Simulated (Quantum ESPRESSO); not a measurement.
## Angle-resolved view of monolayer H-MoTe2

How far below the vacuum do the levels of monolayer H-MoTe2 lie, and where along the normal do they sit? Spin–orbit coupling is left out of the bands unless a step names it.

Main program and level: Quantum ESPRESSO 7.5; DFT, PBEsol, plane waves, ultrasoft GBRV pseudopotentials, scalar-relativistic.

This is a report of a sequence of runs, with most program output left out.

### Step 1. The starting structure

The structure is hexagonal, space group P6_3/mmc (No. 194). Conventional cell: a = 3.518 Å, b = 3.518 Å, c = 13.974 Å, α = 90.00°, β = 90.00°, γ = 120.00°. Te has 3 Mo at 2.72 Å nearest. Nearest to Mo lie 6 Te at 2.72 Å. Farther neighbours and most contacts between anions are not listed.

Coordinates:

```xyz
6
Lattice="3.5182 0.0000 0.0000 -1.7591 3.0469 0.0000 0.0000 0.0000 13.9736" Properties=species:S:1:pos:R:3 pbc="T T T"
Te    1.7591    1.0156    5.2960
Te    0.0000    2.0312   12.2828
Te    1.7591    1.0156    1.6908
Te    0.0000    2.0312    8.6776
Mo    1.7591    1.0156   10.4802
Mo    0.0000    2.0312    3.4934
```

### Step 2. Projected DOS and spectra

projwfc.x splits the states by atom and shell, which the spectra need, since each shell has its own cross section.

Contents of projwfc.in:

```
&projwfc
  prefix = 'pes'
  outdir = './tmp'
  filpdos = 'pes'
  ngauss = 0
  degauss = 0.00735
  DeltaE = 0.05
  Emin = -19.7
  Emax = 22.3
/
```

On the command line:

```
$ OMP_NUM_THREADS=1 mpirun -n 4 projwfc.x -nk 4 -in projwfc.in > projwfc.out
```

Wall time 1.9 s (4 MPI ranks of Arm Neoverse V2, shared host); 7.1 s of CPU time.

This step gave:

```
zero of energy                                 : valence-band maximum
gap from the DOS mesh                          : 0.681 eV
share of occupied states in no projected shell : 0.0066 of the occupied states in the window
```

The DOS has structure finer than the step of the table below, so its rows give means over 1 eV, whole bins alone (the curve runs from -14.8 to 5.09 eV). Peaks (eV: height): total -4.9: 7.72, -1.5: 10.8, -0.6: 7.38, 1.5: 9.93; Te 5p -4.9: 5.32, -3.6: 3.69, -1.5: 5.14, 3.1: 3.33; Mo 4d -1.5: 4.64, -1.1: 3.57, -0.6: 3.89, 1.5: 7.08; Te 5s -10.7: 5.1; Mo 5p -11.4: 1.05, -11.0: 1.23, -4.9: 0.421, -1.5: 0.562.

Table of DOS by E, zero at the valence-band maximum; means over each step; values in states/eV/cell:

| E (eV) | total | Te 5p | Mo 4d | Te 5s | Mo 5p | Mo 5s |
| --- | --- | --- | --- | --- | --- | --- |
| -14 | 0 | 0 | 0 | 0 | 0 | 0 |
| -13 | 0.526 | 0.0142 | 0.00381 | 0.305 | 0.0660 | 0.136 |
| -12 | 2.07 | 0.0671 | 0.0429 | 1.20 | 0.587 | 0.169 |
| -11 | 5.02 | 0.104 | 0.371 | 3.61 | 0.840 | 0.0913 |
| -10 | 0.387 | 0.00276 | 0.0509 | 0.324 | 0.00856 | 1.1e-4 |
| -9 | 0 | 0 | 0 | 0 | 0 | 0 |
| -8 | 0 | 0 | 0 | 0 | 0 | 0 |
| -7 | 0 | 0 | 0 | 0 | 0 | 0 |
| -6 | 0.646 | 0.450 | 0.0752 | 0.0116 | 0.0384 | 0.0675 |
| -5 | 4.60 | 3.12 | 0.923 | 0.0954 | 0.243 | 0.206 |
| -4 | 3.88 | 2.39 | 0.919 | 0.210 | 0.219 | 0.125 |
| -3 | 5.28 | 2.86 | 1.80 | 0.229 | 0.253 | 0.0973 |
| -2 | 6.23 | 3.14 | 2.59 | 0.167 | 0.228 | 0.0457 |
| -1 | 5.88 | 2.47 | 2.98 | 0.0996 | 0.230 | 0.0354 |
| 0 | 1.47 | 0.580 | 0.790 | 0.0286 | 0.0416 | 0.0188 |
| 1 | 3.99 | 0.897 | 2.81 | 0.0674 | 0.0353 | 0.0545 |
| 2 | 6.28 | 2.24 | 3.51 | 0.137 | 0.0999 | 0.0657 |
| 3 | 4.29 | 2.22 | 1.64 | 0.124 | 0.0766 | 0.0377 |
| 4 | 2.25 | 0.807 | 0.653 | 0.0656 | 0.105 | 0.366 |

Maxima picked by a test of local sharpness, so broad peaks and shoulders can be missing; peaks within 0.45 eV of a curve's cut are left out. Valence peaks, by row:

| photon energy (eV) | binding energy (eV) | height (% of the maximum within 13 eV) | main shell | its share (%) |
| --- | --- | --- | --- | --- |
| 21.2 | 10.73 | 9.701 | Mo 4d | 80.89 |
| 21.2 | 4.833 | 62.08 | Te 5p | 64.97 |
| 21.2 | 2.583 | 72.19 | Mo 4d | 57.28 |
| 21.2 | 1.583 | 100 | Mo 4d | 58.06 |
| 100 | 10.83 | 100 | Te 5s | 97.98 |
| 100 | 4.883 | 20.61 | Te 5p | 70.34 |
| 100 | 3.483 | 24.24 | Te 5p | 53.5 |
| 100 | 1.683 | 23.57 | Te 5p | 63.93 |
| 1487 | 10.83 | 83.61 | Te 5s | 89.14 |
| 1487 | 4.833 | 68.86 | Te 5p | 69.8 |
| 1487 | 3.433 | 72.44 | Te 5p | 59.05 |
| 1487 | 2.633 | 73.06 | Te 5p | 50.57 |
| 1487 | 1.633 | 100 | Te 5p | 49.98 |
| 9252 | 10.83 | 100 | Te 5s | 97.92 |
| 9252 | 4.833 | 34.65 | Te 5p | 84.55 |
| 9252 | 3.483 | 36.75 | Te 5p | 71.24 |
| 9252 | 1.683 | 38.38 | Te 5p | 79.28 |

Recipe: projected DOS times atomic cross section and asymmetry factor (linear light, 0° from the polarisation), occupied states only, a Lorentzian width of 0.2 eV growing by 0 eV per eV of binding energy, and a resolution of 0.45 eV. Curves are cut 10 eV under the photon energy, above any shell that the free atom's threshold puts out of reach, or at the lower edge of the window: 11.2 eV at 21.2 eV, 14.8 eV at 100 eV, 14.8 eV at 1486.7 eV and 14.8 eV at 9251.7 eV. Matrix elements of the solid and inelastic losses aren't modelled, nor non-dipole terms, which matter above 3 keV.

Share of each shell in the spectrum's area (%), by photon energy:

| shell | 21.2 eV | 100 eV | 1486.7 eV | 9251.7 eV |
| --- | --- | --- | --- | --- |
| Te 5s | 0.2 | 66.6 | 25.3 | 53.9 |
| Te 5p | 46.4 | 24.9 | 41.3 | 40.8 |
| Mo 5s | 0.0 | 3.6 | 1.0 | 1.9 |
| Mo 4d | 53.1 | 4.0 | 31.5 | 2.8 |

Cross sections used, in Mb an electron:

| shell | 21.2 eV | 100 eV | 1486.7 eV | 9251.7 eV |
| --- | --- | --- | --- | --- |
| Te 5s | 0.034 | 0.042 | 8.4e-4 | 2.5e-5 |
| Te 5p | 1.4 | 0.020 | 6.2e-4 | 9.8e-6 |
| Mo 5s | 0.022 | 0.014 | 2.2e-4 | 5.6e-6 |
| Mo 4d | 5.0 | 0.021 | 8.4e-4 | 1.5e-6 |

### Step 3. Relaxation

System of this step: Te2Mo. The cell holds 3 atoms: 2 Te and 1 Mo. Its edges and angles: a = 3.518 Å, b = 3.518 Å, c = 18.605 Å, α = 90.0°, β = 90.0°, γ = 120.0°. It derives from Te2Mo. How the cell was made: sheets cut from a layered crystal; 1 sheet; biaxial strain (%): 0. Regions: L1, 1 atom (1 Te); L2, 1 atom (1 Mo); L3, 1 atom (1 Te). Vacuum lies along c.

Levels and vacuum steps follow bond lengths, so the atoms are relaxed first. A dispersion term is on.

Contents of relax.in:

```
&control
  calculation = 'relax'
  prefix = 'pes'
  outdir = './tmp'
  pseudo_dir = './pp'
  tprnfor = .true.
  nstep = 45
  forc_conv_thr = 0.00117
/
&system
  ibrav = 0
  nat = 3
  ntyp = 2
  ecutwfc = 40.0
  ecutrho = 200.0
  occupations = 'smearing'
  nbnd = 21
  smearing = 'fd'
  degauss = 0.00147
  vdw_corr = 'dft-d3'
  dftd3_version = 4
/
&electrons
  conv_thr = 1.8e-08
  mixing_beta = 0.3
  electron_maxstep = 120
  mixing_mode = 'local-TF'
/
&ions
/
ATOMIC_SPECIES
Te 127.6000 te_pbesol_v1.uspp.F.UPF
Mo 95.9500 mo_pbesol_v1.uspp.F.UPF
CELL_PARAMETERS angstrom
 3.518200000 0.000000000 0.000000000
 -1.759100000 3.046850576 0.000000000
 0.000000000 0.000000000 18.605188800
ATOMIC_POSITIONS crystal
Te 0.666666667 0.333333333 0.596886649
Mo 0.333333333 0.666666667 0.500000000
Te 0.666666667 0.333333333 0.403113351
K_POINTS automatic
6 6 1 0 0 0
```

On the command line:

```
$ OMP_NUM_THREADS=1 mpirun -n 4 pw.x -nk 4 -in relax.in > relax.out
```

The job ended after 31 s (4 MPI ranks; 2 min of CPU time).

Relaxation path:

| step | energy less that of the first step (eV) | largest force (eV/Å) |
| --- | --- | --- |
| 1 | 0.0000 | 0.0949 |
| 2 | -0.0003 | 0.0683 |
| 3 | -0.0005 | 0.0375 |
| 4 | -0.0006 | 0.0001 |

The relaxed structure:

```xyz
3
Lattice="3.5182 0.0000 0.0000 -1.7591 3.0468 0.0000 0.0000 0.0000 18.6052" Properties=species:S:1:pos:R:3
Te    1.7591    1.0156   11.0985
Mo    0.0000    2.0312    9.3026
Te    1.7591    1.0156    7.5067
```

A gap read on the k-mesh alone can miss the band edges.

Numbers from this step:

| Quantity | Value |
| --- | --- |
| free energy | -2616.8222 eV |
| Fermi energy | 1.111 eV |
| gap on the k-mesh | 1.129 eV |

The relaxation ends 0.2 meV an atom lower, with a largest force of 1.4e-4 eV/Å.

### Step 4. Self-consistent run

The self-consistent run comes first.

Contents of scf.in:

```
&control
  calculation = 'scf'
  prefix = 'pes'
  outdir = './tmp'
  pseudo_dir = './pp'
  tprnfor = .true.
/
&system
  ibrav = 0
  nat = 3
  ntyp = 2
  ecutwfc = 40.0
  ecutrho = 200.0
  occupations = 'smearing'
  nbnd = 21
  smearing = 'fd'
  degauss = 0.00147
/
&electrons
  conv_thr = 1.8e-08
  mixing_beta = 0.3
  electron_maxstep = 120
  mixing_mode = 'local-TF'
/
ATOMIC_SPECIES
Te 127.6000 te_pbesol_v1.uspp.F.UPF
Mo 95.9500 mo_pbesol_v1.uspp.F.UPF
CELL_PARAMETERS angstrom
 3.518199740 0.000000000 0.000000000
 -1.759099870 3.046848930 0.000000000
 0.000000000 0.000000000 18.605186640
ATOMIC_POSITIONS crystal
Te 0.666666670 0.333333330 0.596525710
Mo 0.333333330 0.666666670 0.500000000
Te 0.666666670 0.333333330 0.403474290
K_POINTS automatic
12 12 1 0 0 0
```

On the command line:

```
$ OMP_NUM_THREADS=1 mpirun -n 4 pw.x -nk 4 -in scf.in > scf.out
```

Run time: 21 s. Hardware: 4 MPI ranks.

Numbers from this step:

| Quantity | Value |
| --- | --- |
| free energy | -2615.8057 eV |
| gap on the k-mesh | 1.131 eV |

### Step 5. Planar potential and vacuum level

pp.x writes the bare plus Hartree potential and average.x takes its planar mean, whose flat part in the vacuum is the vacuum level.

Contents of pp.in:

```
&inputpp
  prefix = 'pes'
  outdir = './tmp'
  filplot = 'v.dat'
  plot_num = 11
/
```

Contents of average.in:

```
1
v.dat
1.0
400
3
3.779
```

On the command line:

```
$ OMP_NUM_THREADS=1 pp.x -in pp.in > pp.out
$ OMP_NUM_THREADS=1 average.x < average.in > average.out
```

Wall time 1.8 s (1 MPI rank).

Numbers from this step:

- ionisation potential, upper face: 4.926 eV
- upper vacuum level less the lowest empty level (Kohn–Sham affinity): 3.794 eV
- ionisation potential, lower face: 4.926 eV

From the valence-band maximum. Table of planar mean, electrostatic potential by z:

z (Å), planar mean, electrostatic potential (eV) and a bar from the least value:
```
        0        4.9 #################
        1        4.9 #################
        2        4.9 #################
        3        4.9 #################
        4        4.9 #################
        5        4.9 #################
        6        3.9 ################
        7       10.3 #####################
        8        9.9 #####################
        9      -16.4 
       10       -5.8 ########
       11       21.5 ##############################
       12        0.9 ##############
       13        4.6 #################
       14        4.9 #################
       15        4.9 #################
       16        4.9 #################
       17        4.9 #################
       18        4.9 #################
```

### Step 6. Bands by layer

The bands are solved at chosen points on the fixed potential, and their plane-wave coefficients give each state's share by layer.

Contents of bands.in:

```
&control
  calculation = 'bands'
  prefix = 'pes'
  outdir = './tmp'
  pseudo_dir = './pp'
  verbosity = 'high'
/
&system
  ibrav = 0
  nat = 3
  ntyp = 2
  ecutwfc = 40.0
  ecutrho = 200.0
  occupations = 'smearing'
  nbnd = 21
  smearing = 'fd'
  degauss = 0.00147
/
&electrons
  conv_thr = 1.8e-08
  mixing_beta = 0.3
  electron_maxstep = 120
  mixing_mode = 'local-TF'
  diago_full_acc = .true.
/
ATOMIC_SPECIES
Te 127.6000 te_pbesol_v1.uspp.F.UPF
Mo 95.9500 mo_pbesol_v1.uspp.F.UPF
CELL_PARAMETERS angstrom
 3.518199740 0.000000000 0.000000000
 -1.759099870 3.046848930 0.000000000
 0.000000000 0.000000000 18.605186640
ATOMIC_POSITIONS crystal
Te 0.666666670 0.333333330 0.596525710
Mo 0.333333330 0.666666670 0.500000000
Te 0.666666670 0.333333330 0.403474290
K_POINTS crystal
48
 0.33333333 0.33333333 0.00000000 1
 0.31666667 0.31666667 0.00000000 1
 0.30000000 0.30000000 0.00000000 1
 0.28333333 0.28333333 0.00000000 1
 0.26666667 0.26666667 0.00000000 1
 0.25000000 0.25000000 0.00000000 1
 ! [... 40 more points ...]
 0.36666667 0.26666667 0.00000000 1
 0.35000000 0.30000000 0.00000000 1
```

On the command line:

```
$ OMP_NUM_THREADS=1 mpirun -n 4 pw.x -nk 4 -in bands.in > bands.out
```

Wall time 23 s (4 MPI ranks).

A(k,E), total over k along the path and E. Zero: valence-band maximum.

Ten even steps from '_' (0.01 eV⁻¹) to '@' (4.80 eV⁻¹), each cell a mean:
```
..::--::..________..::--====::..__....::::::++++==------::..
______..::::::------==%%@@%%++----::::....::--==++--..______
..______________..--**++==++**==::____..--::..____::..____..
::--::........::==**--______::++==++++::____________--==--::
----==**++++****++..__________..----::--====----====--::----
::------------::__________________..::------------::------::
..________________________________________________________..
....____________________________________________________....
::::----::::........::::::::::....______..::------------::::
________..--++****++**######****++++++++==------::__________
____..::--::::--==++==::::::==++****++==--::....::--..______
----::__..--....----**@@@@@@##--..::--------------====------
______..--..::--==++--..____::++==____..::--------::::::____
++++****==----++--______________--++..____________..--++++++
::--==----++==..__________________..++==::----------------::
--::__..--....______________________..----..____________::--
++==--------::--::______________..------::--::....::::::--++
::::--::________..::--::::::--::..______::::........::==--::
__________________________________________..--------::______
____________________________________________________________
____________________________________________________________
____________________________________________________________
```
Columns: k along the path (Å⁻¹) from 0 to 2.82; rows upwards: E (eV) from -7.20 to 4.11.

A(k,E), top over k along the path and E. Zero: valence-band maximum.

Ten even steps from '0' (0.00 eV⁻¹) to '9' (1.69 eV⁻¹), each cell a mean:
```
111100000012321001112244321111
000012222348985332211123421000
000000001365456420012100021000
011110013530002534310000002210
222223344100000032222111110122
000112220000000001111100000000
000000000000000000000000000000
000000000000000000000000000000
001110000111111100000222211100
000012444333333343222111100000
001221121211111234432110120000
221002111124443101122222233222
000120122310001320001111112100
455532231000000013100000012455
233234310000000001332222222222
320121000000000000023000000013
433322111000000011121322222234
122100000111111110001111112331
000000000000000000000122222000
000000000000000000000000000000
000000000000000000000000000000
000000000000000000000000000000
```
Columns: k along the path (Å⁻¹) from 0 to 2.82; rows upwards: E (eV) from -7.20 to 4.11.

A(k,E), middle over k along the path and E. Zero: valence-band maximum.

Ten even steps from '0' (0.00 eV⁻¹) to '9' (1.77 eV⁻¹), each cell a mean:
```
112100000000000000011134322221
000011111113332111100122321000
210000000121112210011100010012
343111123310001323310000013643
225876543100000022244556665222
444343320000000001233455544544
110000000000000000000000000011
210000000000000000000000000112
345432100111111100001111234443
000012443335654334554333100000
000000134543334565222100110000
110001112379998311211111111111
000010112420002430001111111000
222211132000000023000000011122
012223210000000001222233332210
100011100000000000011000000001
111112222000000012220000000011
001000001232223210001000000100
000000000000000000000000000000
000000000000000000000000000000
000000000000000000000000000000
000000000000000000000000000000
```
Columns: k along the path (Å⁻¹) from 0 to 2.82; rows upwards: E (eV) from -7.20 to 4.11.

Peaks of A(k,E) at the labelled points: for each region the eleven nearest the zero at most, each over 6 % of that point's highest, and the highest may be left out; weight and spread sum the levels within three half widths or 0.3 eV, so near peaks share levels. Peaks of the spectral function, the first 40 of 82 rows:

| point | weight on | E (eV) | A (1/eV) | weight near the peak | rms spread of levels (eV) |
| --- | --- | --- | --- | --- | --- |
| K | total | -4.64 | 4.271 | 2 | 0.078 |
| K | total | -4.52 | 4.304 | 2 | 0.078 |
| K | total | -3.94 | 3.409 | 1 | 0 |
| K | total | -3 | 5.836 | 2 | 0.032 |
| K | total | -1.76 | 3.259 | 1 | 0 |
| K | total | 0 | 3.246 | 1 | 0 |
| K | total | 1.12 | 3.282 | 1 | 0 |
| K | total | 1.82 | 3.329 | 1 | 0 |
| K | total | 2.6 | 3.272 | 1 | 0 |
| K | total | 4.18 | 3.284 | 1 | 0 |
| K | top | -4.62 | 1.229 | 0.597 | 0.077 |
| K | top | -4.5 | 1.339 | 0.597 | 0.077 |
| K | top | -3.94 | 1.032 | 0.302 | 0 |
| K | top | -3.02 | 1.945 | 0.66 | 0.031 |
| K | top | -1.76 | 0.891 | 0.274 | 0 |
| K | top | 0 | 0.342 | 0.104 | 0 |
| K | top | 1.14 | 0.16 | 0.042 | 0 |
| K | top | 1.82 | 0.878 | 0.271 | 0 |
| K | top | 2.6 | 0.423 | 0.126 | 0 |
| K | top | 4.18 | 0.601 | 0.181 | 0 |
| K | middle | -4.64 | 0.47 | 0.184 | 0.073 |
| K | middle | -3.94 | 0.484 | 0.144 | 0 |
| K | middle | -2.98 | 1.118 | 0.351 | 0.014 |
| K | middle | -1.76 | 0.583 | 0.177 | 0 |
| K | middle | 0 | 2.119 | 0.659 | 0 |
| K | middle | 1.12 | 1.9 | 0.587 | 0 |
| K | middle | 1.82 | 0.916 | 0.263 | 0 |
| K | middle | 2.6 | 1.815 | 0.562 | 0 |
| K | middle | 4.18 | 0.9 | 0.272 | 0 |
| Γ | total | -5.1 | 3.199 | 1 | 0 |
| Γ | total | -1.72 | 8.232 | 3 | 0.046 |
| Γ | total | -0.9 | 6.661 | 2 | 0 |
| Γ | total | -0.5 | 3.649 | 1 | 0 |
| Γ | total | 3.16 | 7.13 | 4 | 0.143 |
| Γ | total | 3.44 | 7.212 | 4 | 0.143 |
| Γ | total | 3.96 | 3.664 | 1 | 0 |
| Γ | top | -5.1 | 0.713 | 0.223 | 0 |
| Γ | top | -1.78 | 1.359 | 0.499 | 0.046 |
| Γ | top | -0.9 | 0.87 | 0.256 | 0 |
| Γ | top | -0.5 | 0.694 | 0.198 | 0 |

States with weight above 0.08 nearest the zero at K of the zone, within the window kept, -5.5 to 4.2 eV (levels that the program groups as degenerate share a row):

| E (eV) | weight, total | weight, top | weight, middle |
| --- | --- | --- | --- |
| -4.49 | 1.00 | 0.33 | 0.06 |
| -3.93 | 1.00 | 0.30 | 0.14 |
| -3.04 | 1.00 | 0.41 | 0.02 |
| -2.98 | 1.00 | 0.25 | 0.33 |
| -1.76 | 1.00 | 0.27 | 0.18 |
| 0.00 | 1.00 | 0.10 | 0.66 |
| 1.13 | 1.00 | 0.04 | 0.59 |
| 1.82 | 1.00 | 0.27 | 0.26 |
| 2.60 | 1.00 | 0.13 | 0.56 |
| 4.18 | 1.00 | 0.18 | 0.27 |

States with weight above 0.08 nearest the zero at Γ of the zone, within the window kept, -5.5 to 4.2 eV (levels that the program groups as degenerate share a row):

| E (eV) | weight, total | weight, top | weight, middle |
| --- | --- | --- | --- |
| -5.10 | 1.00 | 0.22 | 0.38 |
| -1.79 | 1.00 | 0.33 | 0.06 |
| -1.70 | 2.00 | 0.17 | 1.18 |
| -0.89 | 2.00 | 0.26 | 0.63 |
| -0.49 | 1.00 | 0.20 | 0.25 |
| 3.15 | 2.00 | 0.69 | 0.20 |
| 3.44 | 2.00 | 0.73 | 0.32 |
| 3.96 | 1.00 | 0.20 | 0.01 |

States with weight above 0.08 nearest the zero at M of the zone, within the window kept, -5.5 to 4.2 eV (levels that the program groups as degenerate share a row):

| E (eV) | weight, total | weight, top | weight, middle |
| --- | --- | --- | --- |
| -3.41 | 1.00 | 0.22 | 0.38 |
| -2.34 | 1.00 | 0.20 | 0.22 |
| -1.67 | 1.00 | 0.30 | 0.14 |
| -0.78 | 1.00 | 0.16 | 0.38 |
| -0.29 | 1.00 | 0.32 | 0.13 |
| 1.48 | 1.00 | 0.07 | 0.73 |
| 1.77 | 1.00 | 0.11 | 0.53 |
| 3.29 | 1.00 | 0.24 | 0.20 |
| 3.75 | 1.00 | 0.33 | 0.20 |
| 3.89 | 1.00 | 0.24 | 0.32 |

### Step 7. Summary of results

```yaml
ionisation_potential: 4.93 eV
electron_affinity_kohn_sham: 3.79 eV
```

What this shows: The valence top of monolayer H-MoTe2 lies 4.93 eV below the vacuum and the lowest empty level 3.79 eV. The gap on the path is direct at K. The scalar-relativistic gap is 0.45 eV wider than in the crystal as given, the usual direction, since the bands that disperse along the stacking narrow in few sheets; relaxation of the sheet may add to it. The in-plane lattice is the parent's, not this functional's own, and band edges are sensitive to such strain. Spin–orbit coupling is left out, which matters for the heavy atoms here. The affinity uses the Kohn–Sham gap, which is too small, so the true affinity is lower and the true ionisation potential usually higher.

[Logs are printed without paths, hosts, clocks, repeated set-up lines and the standing remarks that a program may print on its own settings, such as how far it seeks lower states.]

[Hosts, paths, dates, database ids (printed as entryN), source tags and the programs' standing remarks are cut or masked in the printed files.]

[Maps of the electrostatic potential energy from the unnamed code leave out the sawtooth potential of an applied field or a dipole correction, so their vacuum need not be flat; work functions include it.]
